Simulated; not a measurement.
# The substitutional impurity As_S in Ga2S3 (Cc) at charge 0

One charge state (0) of a substitutional impurity in Ga2S3 (Cc), run in a cell of 40 host atoms with 1 S taken out and 1 As put in.

Main program and level: unnamed code; plane-wave PAW DFT, PBEsol; relaxation and single points of a defect supercell.

## Step 1: The starting structure

The cell holds 40 atoms: 16 Ga, 23 S and 1 As. Its edges and angles: a = 9.483 Å, b = 9.617 Å, c = 12.829 Å, α = 47.4°, β = 89.7°, γ = 84.4°. It derives from Ga2S3 (space group Cc). Nearest the centre at fractional (0.216, 0.779, 0.380): As21 at 0.00 Å, Ga5 at 2.31 Å, Ga13 at 2.31 Å, Ga1 at 2.33 Å, S38 at 3.51 Å, S27 at 3.59 Å, S30 at 3.62 Å, S36 at 3.63 Å.

Screening for the image-charge correction: ε∞ = principal values (6.13, 6.28, 6.46), ε0 = principal values (8.57, 9.32, 13.43), computed on the host (DFPT, PBEsol).

The cell's shortest repeat is 9.5 Å.

The total moment is held at 1 μB.

## Step 2: Relaxation, PBEsol

The atoms start from small random displacements. Forces are taken at one point at (¼, ¼, ¼). The electron count is odd, so at least one spin is unpaired; this run locks the moment at 1 μB.

The input, q0_M1.relax/input.yaml:

```yaml
crystal:
  lattice:
    - [-3.60433986, 6.3936477, 6.00532851]
    - [7.51825007, 0.0, 5.99686304]
    - [11.12258993, 6.3936477, -0.00846546]
  atoms:
    - { symbol: Ga, position: [0.32505028, 0.05559393, 0.24172776] }
    - { symbol: Ga, position: [0.32505028, 0.05559393, 0.74172776] }
    - { symbol: Ga, position: [0.82505028, 0.55559393, 0.24172776] }
    - { symbol: Ga, position: [0.82505028, 0.55559393, 0.74172776] }
    - { symbol: Ga, position: [0.00827224, 0.87237197, 0.42494972] }
    - { symbol: Ga, position: [0.00827224, 0.87237197, 0.92494972] }
    - { symbol: Ga, position: [0.50827224, 0.37237197, 0.42494972] }
    - { symbol: Ga, position: [0.50827224, 0.37237197, 0.92494972] }
    - { symbol: Ga, position: [0.00594654, 0.36562556, 0.09077642] }
    - { symbol: Ga, position: [0.00594654, 0.36562556, 0.59077642] }
    - { symbol: Ga, position: [0.50594654, 0.86562556, 0.09077642] }
    - { symbol: Ga, position: [0.50594654, 0.86562556, 0.59077642] }
    - { symbol: Ga, position: [0.15922358, 0.71234853, 0.24405346] }
    - { symbol: Ga, position: [0.15922358, 0.71234853, 0.74405346] }
    - { symbol: Ga, position: [0.65922358, 0.21234853, 0.24405346] }
    - { symbol: Ga, position: [0.65922358, 0.21234853, 0.74405346] }
    - { symbol: S, position: [0.36963043, 0.1252303, 0.03409942] }
    - { symbol: S, position: [0.36963043, 0.1252303, 0.53409942] }
    - { symbol: S, position: [0.86963043, 0.6252303, 0.03409942] }
    - { symbol: S, position: [0.86963043, 0.6252303, 0.53409942] }
    - { symbol: As, position: [0.21590058, 0.77896014, 0.38036957] }
    - { symbol: S, position: [0.21590058, 0.77896014, 0.88036957] }
    - { symbol: S, position: [0.71590058, 0.27896014, 0.38036957] }
    - { symbol: S, position: [0.71590058, 0.27896014, 0.88036957] }
    - { symbol: S, position: [0.04028686, 0.44651973, 0.37604038] }
    - { symbol: S, position: [0.04028686, 0.44651973, 0.87604038] }
    - { symbol: S, position: [0.54028686, 0.94651973, 0.37604038] }
    - { symbol: S, position: [0.54028686, 0.94651973, 0.87604038] }
    - { symbol: S, position: [0.37395962, 0.61284697, 0.20971314] }
    - { symbol: S, position: [0.37395962, 0.61284697, 0.70971314] }
    - { symbol: S, position: [0.87395962, 0.11284697, 0.20971314] }
    - { symbol: S, position: [0.87395962, 0.11284697, 0.70971314] }
    - { symbol: S, position: [0.05019046, 0.96692292, 0.03646361] }
    - { symbol: S, position: [0.05019046, 0.96692292, 0.53646361] }
    - { symbol: S, position: [0.55019046, 0.46692292, 0.03646361] }
    - { symbol: S, position: [0.55019046, 0.46692292, 0.53646361] }
    - { symbol: S, position: [0.21353639, 0.30357699, 0.19980954] }
    - { symbol: S, position: [0.21353639, 0.30357699, 0.69980954] }
    - { symbol: S, position: [0.71353639, 0.80357699, 0.19980954] }
    - { symbol: S, position: [0.71353639, 0.80357699, 0.69980954] }
  host:
    repeats: [1, 1, 1]
    atoms:
      - { symbol: Ga, position: [0.32505028, 0.05559393, 0.24172776] }
      - { symbol: Ga, position: [0.32505028, 0.05559393, 0.74172776] }
      # ... 38 more atoms of the perfect host
basis:
  ecutwfc: 420
  xc_grid: 2
hamiltonian:
  xc: pbesol
kpoints:
  mp_grid: { grid: [1, 1, 1], shift: [0.25, 0.25, 0.25] }
magnetization:
  spin_polarized: true
  initial_magnetization: 1
  spin_locking: { lock_magnetization: hard }
scf:
  occupations: { method: fixed }
  max_iter: 100
output:
  forces: true
  charged_corrections:
    epsilon: [[6.16, 0.0, -0.09], [0.0, 6.28, 0.0], [-0.09, 0.0, 6.43]]
    static_epsilon: [[9.45, 0.0, -1.87], [0.0, 9.32, 0.0], [-1.87, 0.0, 12.55]]
    defect_position: [0.212837, 0.784322, 0.375729]
relax:
  f_tol: 0.01
  max_steps: 80
  random_displacement: { seed: 9945 }
checkpoint:
  write: "../q0_M1.relax.run"
  compress: false
  write_wavefunctions: true
  write_every: 100000
```

On the command line:

```
dft run input.yaml --threads 2 --pin off --max-ram 3768MiB --backend cpu --events-out ev --progress --plain --runs-dir out
```

Numbers of over 12 decimals in the logs are rounded to 6 here.

Log:

```text
[... repeated set-up lines and file paths are left out, and long positions are rounded to six places ...]
Engine: dft, aarch64-unknown-linux-gnu
Pseudopotentials: kind: paw
Pseudopotential: Ga, paw, valence charge 13, recommended cutoff 420 eV (normal), Ga.paw
Pseudopotential: S, paw, valence charge 6, recommended cutoff 420 eV (normal), S.paw
Pseudopotential: As, paw, valence charge 15, recommended cutoff 420 eV (normal), As.paw
Functional definition: PBEsol
  exchange = pbesol_x
  correlation = pbesol_c
Crystal: 40 atoms, lattice volume = 853.735 Å³
Basis set: ecut = 420 eV, 16707 PW (Γ), exchange–correlation on 128×144×180 points (8 copies of the dense FFT grid, shifted against one another)
Bands: 221, of which v1, the nominal top of the filled ones, is band 181 counted from 1 (180 counted from 0)
Symmetry: 1 space group operations
k-points: 1
Non-local potential: Ga, projectors of the file, l = 0: 2, l = 1: 2, l = 2: 3, l = 3: 1
Non-local potential: S, projectors of the file, l = 0: 2, l = 1: 2, l = 2: 2
Non-local potential: As, projectors of the file, l = 0: 2, l = 1: 2, l = 2: 3, l = 3: 1
PAW form: soft (Blöchl's): semilocal exchange-correlation on the pseudo side does not see the compensation charge
PAW frozen core: Ga, regenerated for the run's functional, and the local potential with it (the file was generated under x = pbe(κ = 0.804, μ = 0.219515), c = pbe(β = 0.066725))
PAW frozen core: S, regenerated for the run's functional, and the local potential with it (the file was generated under x = pbe(κ = 0.804, μ = 0.219515), c = pbe(β = 0.066725))
PAW frozen core: As, regenerated for the run's functional, and the local potential with it (the file was generated under x = pbe(κ = 0.804, μ = 0.219515), c = pbe(β = 0.066725))
PAW one-centre angular grid: Ga, 590 points (default); XC on 64 Gauss nodes
PAW one-centre angular grid: S, 110 points (default); XC on 64 Gauss nodes
PAW one-centre angular grid: As, 590 points (default); XC on 64 Gauss nodes
Initial density: superposition of atomic densities (chi_scale 0.1, normalization cell, long waves kept (reshape's long-wave potential 0.09 eV rms))
Starting moments: Σ|m| = 1 μB on 40 of 40 sites
Initial wavefunctions: pseudopotential atomic-orbital guess
Functional: x = pbesol(κ = 0.804, μ = 0.123457), c = pbesol(β = 0.046)
SCF iter   1: F=—  HF=-85084.990926 eV  |F-HF|=—  |Δ(HF+E_count)|=         —  Δρ=1.90e-2 (↑1.83e-2 ↓1.90e-2)  dr2=1.37e1  dr2_m=9.34e-2  M=1.000 μB ∫|m|=1.029 μB  β_m=0.30  ethr=3.10e-3  ⟨swp⟩=5.0  Hψ=1530  notcnv=0  defer=68
preconditioner: auto → Resta (q_TF=auto, 2.364 Å⁻¹)  ε∞=4.1  [insulator: Δε(μ)=0.766 eV  Ē_g=13.447 eV  n_scr=196 (ndim 8)  ℏωp=23.8 eV  f_vac=0.000  ε∞_Penn≈4.1]
spin=Collinear: Resta preconditioning applied to the charge; magnetization (m = ρ↑ − ρ↓) channel mixes plain (no charge-response kernel on spin).
SCF iter   2: F=—  HF=-85082.768486 eV  |F-HF|=—  |Δ(HF+E_count)|=    2.22e0  Δρ=1.35e-2 (↑1.30e-2 ↓1.35e-2)  dr2=5.73e0  dr2_m=4.67e-2  M=1.000 μB ∫|m|=1.032 μB  β_m=0.55  ethr=3.10e-3  ⟨swp⟩=2.0  Hψ=491  notcnv=0  defer=75
SCF iter   3: F=—  HF=-85081.606835 eV  |F-HF|=—  |Δ(HF+E_count)|=    1.16e0  Δρ=3.57e-3 (↑3.57e-3 ↓3.42e-3)  dr2=3.79e-1  dr2_m=2.20e-3  M=1.000 μB ∫|m|=1.065 μB  β_m=0.55  ethr=1.59e-3  ⟨swp⟩=2.0  Hψ=536  notcnv=0  defer=74
SCF iter   4: F=—  HF=-85081.514971 eV  |F-HF|=—  |Δ(HF+E_count)|=   9.19e-2  Δρ=1.28e-3 (↑1.28e-3 ↓1.27e-3)  dr2=5.34e-2  dr2_m=1.33e-4  M=1.000 μB ∫|m|=1.081 μB  β_m=0.61  ethr=1.05e-4  ⟨swp⟩=2.0  Hψ=839  notcnv=0  defer=77
SCF iter   5: F=—  HF=-85081.522546 eV  |F-HF|=—  |Δ(HF+E_count)|=   7.57e-3  Δρ=4.05e-4 (↑4.05e-4 ↓4.01e-4)  dr2=6.83e-3  dr2_m=1.52e-5  M=1.000 μB ∫|m|=1.088 μB  β_m=0.75  ethr=1.48e-5  ⟨swp⟩=2.0  Hψ=739  notcnv=0  defer=77
SCF iter   6: F=—  HF=-85081.527378 eV  |F-HF|=—  |Δ(HF+E_count)|=   4.83e-3  Δρ=1.47e-4 (↑1.42e-4 ↓1.47e-4)  dr2=9.68e-4  dr2_m=2.33e-6  M=1.000 μB ∫|m|=1.089 μB  β_m=0.76  ethr=1.89e-6  ⟨swp⟩=2.0  Hψ=739  notcnv=0  defer=77
SCF iter   7: F=—  HF=-85081.528593 eV  |F-HF|=—  |Δ(HF+E_count)|=   1.21e-3  Δρ=5.49e-5 (↑5.28e-5 ↓5.49e-5)  dr2=1.07e-4  dr2_m=8.22e-7  M=1.000 μB ∫|m|=1.089 μB  β_m=0.82  ethr=2.68e-7  ⟨swp⟩=2.0  Hψ=736  notcnv=0  defer=72
SCF iter   8: F=—  HF=-85081.528673 eV  |F-HF|=—  |Δ(HF+E_count)|=   7.95e-5  Δρ=1.37e-5 (↑1.37e-5 ↓1.32e-5)  dr2=6.70e-6  dr2_m=2.72e-8  M=1.000 μB ∫|m|=1.088 μB  β_m=0.85  ethr=2.96e-8  ⟨swp⟩=2.0  Hψ=735  notcnv=0  defer=77
SCF iter   9: F=—  HF=-85081.528679 eV  |F-HF|=—  |Δ(HF+E_count)|=   6.63e-6  Δρ=8.10e-6 (↑7.84e-6 ↓8.10e-6)  dr2=1.88e-6  dr2_m=4.62e-9  M=1.000 μB ∫|m|=1.088 μB  β_m=0.72  ethr=6.93e-10  ⟨swp⟩=4.0  Hψ=1394  notcnv=0
SCF iter  10: F=-85081.528679 eV  HF=-85081.528678 eV  |F-HF|=1.96e-7  |Δ(HF+E_count)|=   7.71e-7  Δρ=2.71e-6 (↑2.71e-6 ↓2.69e-6)  dr2=2.48e-7  dr2_m=5.24e-10  M=1.000 μB ∫|m|=1.088 μB  ethr=5.20e-10  ⟨swp⟩=4.0  Hψ=1179  notcnv=0
SCF 1 converged in 10 iterations: F = -85081.528679 eV  dr2 = 2.48e-7
  greatest PAW one-centre occupation: 0.999 electrons in one spin orbital (limit 2), on the As atom at site 20 (counted from 0), in its partial waves of l = 2
relax step   1: F+E_penalty+E_count = -85081.52867856 eV  Δ(F+E_penalty+E_count) = +0.000e0 eV  max|allowed force component| = 1.029e0 eV/Å  Δτ_max = 0.0000 Å  (10 SCF iters, dr2 threshold 2.50e-6 eV, accepted)
[... the SCF cycles and remarks between the steps are left out from here to the last step ...]
relax step   2: F+E_penalty+E_count = -85082.20317669 eV  Δ(F+E_penalty+E_count) = -6.745e-1 eV  max|allowed force component| = 4.475e-1 eV/Å  Δτ_max = 0.1549 Å  (6 SCF iters, dr2 threshold 6.62e-5 eV, accepted)
relax step   3: F+E_penalty+E_count = -85082.32671209 eV  Δ(F+E_penalty+E_count) = -1.235e-1 eV  max|allowed force component| = 1.568e-1 eV/Å  Δτ_max = 0.1068 Å  (6 SCF iters, dr2 threshold 1.25e-5 eV, accepted)
relax step   4: F+E_penalty+E_count = -85082.35108563 eV  Δ(F+E_penalty+E_count) = -2.437e-2 eV  max|allowed force component| = 8.466e-2 eV/Å  Δτ_max = 0.0777 Å  (6 SCF iters, dr2 threshold 3.02e-6 eV, accepted)
relax step   5: F+E_penalty+E_count = -85082.35988269 eV  Δ(F+E_penalty+E_count) = -8.797e-3 eV  max|allowed force component| = 2.829e-2 eV/Å  Δτ_max = 0.0292 Å  (6 SCF iters, dr2 threshold 8.80e-7 eV, accepted)
relax step   6: F+E_penalty+E_count = -85082.36148189 eV  Δ(F+E_penalty+E_count) = -1.599e-3 eV  max|allowed force component| = 1.878e-2 eV/Å  Δτ_max = 0.0122 Å  (6 SCF iters, accepted)
[...]
SCF iter   5: F=-85082.362099 eV  HF=-85082.362099 eV  |F-HF|=4.25e-8  |Δ(HF+E_count)|=   6.83e-8  Δρ=1.52e-6 (↑1.52e-6 ↓1.52e-6)  dr2=7.09e-8  dr2_m=4.93e-10  M=1.000 μB ∫|m|=1.090 μB  β_m=0.69  ethr=2.77e-11  ⟨swp⟩=3.5  Hψ=1173  notcnv=0
SCF iter   6: F=-85082.362099 eV  HF=-85082.362099 eV  |F-HF|=8.15e-10  |Δ(HF+E_count)|=   2.15e-9  Δρ=5.35e-7 (↑5.34e-7 ↓5.35e-7)  dr2=1.14e-8  dr2_m=5.49e-11  M=1.000 μB ∫|m|=1.090 μB  ethr=1.96e-11  ⟨swp⟩=1.0  Hψ=1177  notcnv=0
SCF 9 converged in 6 iterations: F = -85082.362099 eV  dr2 = 1.14e-8
relax step   9: F+E_penalty+E_count = -85082.36209912 eV  Δ(F+E_penalty+E_count) = -1.562e-4 eV  max|allowed force component| = 3.469e-3 eV/Å  Δτ_max = 0.0064 Å  (6 SCF iters, accepted)
NSCF: frozen V_eff on 1 k-points
the band table was solved once a step of the walk had ended and its energy, with any forces and stress, was formed, with the checks that follow a solve (1870 applications of the Hamiltonian). They found nothing against the state; [...]
SCF converged after 6 iterations
Stability checked in part: among states of this total moment the steps that led to this state did not find it unstable. No probe was made; neither looks for a lower state of another moment (fixed_total_moment; see scf.lower_state_search)
Magnetization: 1.0000 μB (181.0000 up, 180.0000 down)
Absolute magnetization: 1.0850 μB (∫|ρ↑−ρ↓|, with the PAW one-centre terms)
Spin contamination: 0.0020 ħ² per cell (⟨S²⟩ above its minimum at these occupations)
Per-site moments (μB) at R_I (Å): [(0.014057, 0.919773), (0.00299709, 0.929002), (4.515524169303252e-5, 0.909623), [... 37 left out ...]
Free energy (F): -85082.362099 eV
Harris-Foulkes:  -85082.362099 eV  (|F-HF|=8.15e-10)
Internal energy: -85082.362099 eV  (E = F + TS)
E sigma→0 (E₀):  -85082.362099 eV
Fermi energy:    5.707332 (↑ 5.690457, ↓ 5.707332) eV
--- Per-component energies (eV) ---
  E_band       = -1665.972327
  E_kinetic    = 4398.023152
  E_local      = -42256.446674  (includes V_loc(G=0)·N_el)
  E_nonlocal   = 6838.377568
  E_hartree    = 19438.346423
  E_xc         = -3372.692209
  E_vxc        = -3002.371994  (∫ρ·V_xc dr)
  E_paw        = -46454.538915  (= ΣΔE_a)
  E_vpaw       = -6520.245006  (= ΣTr[D̂ρ^β])
  E_aug_tail   = -0.001911  (compensation charges beyond the density's cutoff)
  E_ewald      = -23689.628441
  E_core_change = 16.198908  (= ΣΔE_core)
  E_smearing   = -0.000000  (= −TS)
  E_closure    = -0.000000  (closes the sum)
  Σ components = -85082.362099   (vs F -85082.362099, Δ=0.00e0)
--- Forces (eV/Å), atoms counted from 1 ---
  atom   1  Ga     0.00055110    -0.00108772    -0.00167266
  atom   2  Ga    -0.00079084     0.00177097    -0.00117651
  atom   3  Ga     0.00020816     0.00007027    -0.00258795
  atom   4  Ga    -0.00132298    -0.00287334     0.00124706
  atom   5  Ga     0.00152334     0.00028074     0.00113417
  atom   6  Ga    -0.00010417    -0.00143268     0.00047201
  atom   7  Ga     0.00087434    -0.00084729    -0.00179285
  atom   8  Ga    -0.00074651    -0.00030476     0.00258637
  atom   9  Ga     0.00120601     0.00013484     0.00069545
  atom  10  Ga     0.00175291     0.00067825    -0.00174887
  atom  11  Ga     0.00346916     0.00249174    -0.00193342
  atom  12  Ga    -0.00084372    -0.00043412     0.00166123
  atom  13  Ga     0.00051954    -0.00077075    -0.00037468
  atom  14  Ga    -0.00036421     0.00014093    -0.00122438
  atom  15  Ga    -0.00140792     0.00030124     0.00001788
  atom  16  Ga     0.00078951    -0.00233917    -0.00134674
  atom  17  S     -0.00152893    -0.00059001     0.00037053
  atom  18  S     -0.00123578    -0.00045671     0.00017993
  atom  19  S     -0.00021586    -0.00044359    -0.00073683
  atom  20  S      0.00137858    -0.00013400    -0.00067324
  atom  21  As    -0.00001237     0.00157960     0.00192542
  atom  22  S      0.00123565     0.00051691    -0.00007598
  atom  23  S      0.00030279     0.00031063     0.00056333
  atom  24  S      0.00051800    -0.00043542    -0.00060611
  atom  25  S      0.00015033    -0.00105847    -0.00024602
  atom  26  S     -0.00029493    -0.00058319     0.00023029
  atom  27  S     -0.00045438     0.00251858     0.00047297
  atom  28  S     -0.00229113    -0.00098455     0.00129447
  atom  29  S      0.00065998     0.00088702     0.00042326
  atom  30  S      0.00034909     0.00002065    -0.00027465
  atom  31  S      0.00053329    -0.00014065    -0.00031062
  atom  32  S     -0.00089544     0.00235161    -0.00016451
  atom  33  S     -0.00142191     0.00109729    -0.00059818
  atom  34  S     -0.00131808    -0.00027164    -0.00017816
  atom  35  S      0.00076152     0.00006845    -0.00108743
  atom  36  S     -0.00024896     0.00097760     0.00247871
  atom  37  S     -0.00020527     0.00150093     0.00060067
  atom  38  S     -0.00050996    -0.00218436     0.00038785
  atom  39  S     -0.00193608    -0.00116974     0.00213756
  atom  40  S      0.00136528     0.00082467    -0.00007606
  max |Σ_I F_I| component: 1.92e-5 eV/Å
--- Band table (eV) ---
  k-point 0 ↑: bands = ["-29.0374", "-29.0169", "-29.0103", "-28.9349", [... 213 left out ...] "11.3702", "11.3912", "11.4398", "11.5771"]
  k-point 0 ↓: bands = ["-28.9606", "-28.9497", "-28.9448", "-28.9117", [... 213 left out ...] "11.3817", "11.4074", "11.4579", "11.5943"]
--- Relaxed structure (9 steps of the walk, 8 accepted, 0 SCFs on fresh bases) ---
  F+E_penalty+E_count = -85082.36209912 eV   max|allowed force component| = 3.469e-3 eV/Å
  atoms:
    - { symbol: Ga, position: [0.331371, 0.041322, 0.254973] }
    - { symbol: Ga, position: [0.319469, 0.065432, 0.735737] }
    - { symbol: Ga, position: [0.822307, 0.554617, 0.241292] }
    - { symbol: Ga, position: [0.821262, 0.555859, 0.745833] }
    - { symbol: Ga, position: [0.007868, 0.861826, 0.435435] }
    - { symbol: Ga, position: [0.005201, 0.871972, 0.927718] }
    - { symbol: Ga, position: [0.507531, 0.373265, 0.421255] }
    - { symbol: Ga, position: [0.505765, 0.369745, 0.929964] }
    - { symbol: Ga, position: [0.009937, 0.360359, 0.094297] }
    - { symbol: Ga, position: [-0.007294, 0.375001, 0.585235] }
    - { symbol: Ga, position: [0.502450, 0.865949, 0.090334] }
    - { symbol: Ga, position: [0.506287, 0.866461, 0.594031] }
    - { symbol: Ga, position: [0.163946, 0.702263, 0.249172] }
    - { symbol: Ga, position: [0.156383, 0.716305, 0.744094] }
    - { symbol: Ga, position: [0.665046, 0.212631, 0.245466] }
    - { symbol: Ga, position: [0.654912, 0.219925, 0.742059] }
    - { symbol: S, position: [0.368719, 0.121830, 0.040463] }
    - { symbol: S, position: [0.365690, 0.127827, 0.531835] }
    - { symbol: S, position: [0.871313, 0.621488, 0.035656] }
    - { symbol: S, position: [0.855927, 0.626911, 0.536821] }
    - { symbol: As, position: [0.226571, 0.742767, 0.407751] }
    - { symbol: S, position: [0.213595, 0.786441, 0.877826] }
    - { symbol: S, position: [0.718183, 0.275968, 0.384136] }
    - { symbol: S, position: [0.712193, 0.279909, 0.881979] }
    - { symbol: S, position: [0.034799, 0.443726, 0.376614] }
    - { symbol: S, position: [0.038930, 0.448750, 0.876193] }
    - { symbol: S, position: [0.547647, 0.947885, 0.380785] }
    - { symbol: S, position: [0.532542, 0.958647, 0.870613] }
    - { symbol: S, position: [0.376952, 0.608020, 0.205189] }
    - { symbol: S, position: [0.372248, 0.614056, 0.712021] }
    - { symbol: S, position: [0.878444, 0.108213, 0.214386] }
    - { symbol: S, position: [0.869727, 0.114294, 0.712266] }
    - { symbol: S, position: [0.069449, 0.968218, 0.033410] }
    - { symbol: S, position: [0.042531, 0.968837, 0.540450] }
    - { symbol: S, position: [0.557391, 0.468044, 0.037043] }
    - { symbol: S, position: [0.552240, 0.474275, 0.528737] }
    - { symbol: S, position: [0.220472, 0.303374, 0.197377] }
    - { symbol: S, position: [0.206367, 0.322815, 0.687423] }
    - { symbol: S, position: [0.714918, 0.810388, 0.190639] }
    - { symbol: S, position: [0.711678, 0.803281, 0.706106] }
```

It took 4 min on 2 threads of Arm Neoverse V2, shared host; peak memory 2.3 GiB; 7.8 min of CPU time.

[end of part 1 of 2]

[Logs are printed without paths, hosts, clocks, repeated set-up lines and the standing remarks that a program may print on its own settings, such as how far it seeks lower states.]

[Hosts, paths, dates, database ids (printed as entryN), source tags and the programs' standing remarks are cut or masked in the printed files.]

[A defect's name tells the site on which it was built; relaxed atoms can leave that site.]

[For some hosts the program warned that the k-mesh of the response run may be too coarse for force constants and the static dielectric constant; such warnings are not shown here.]
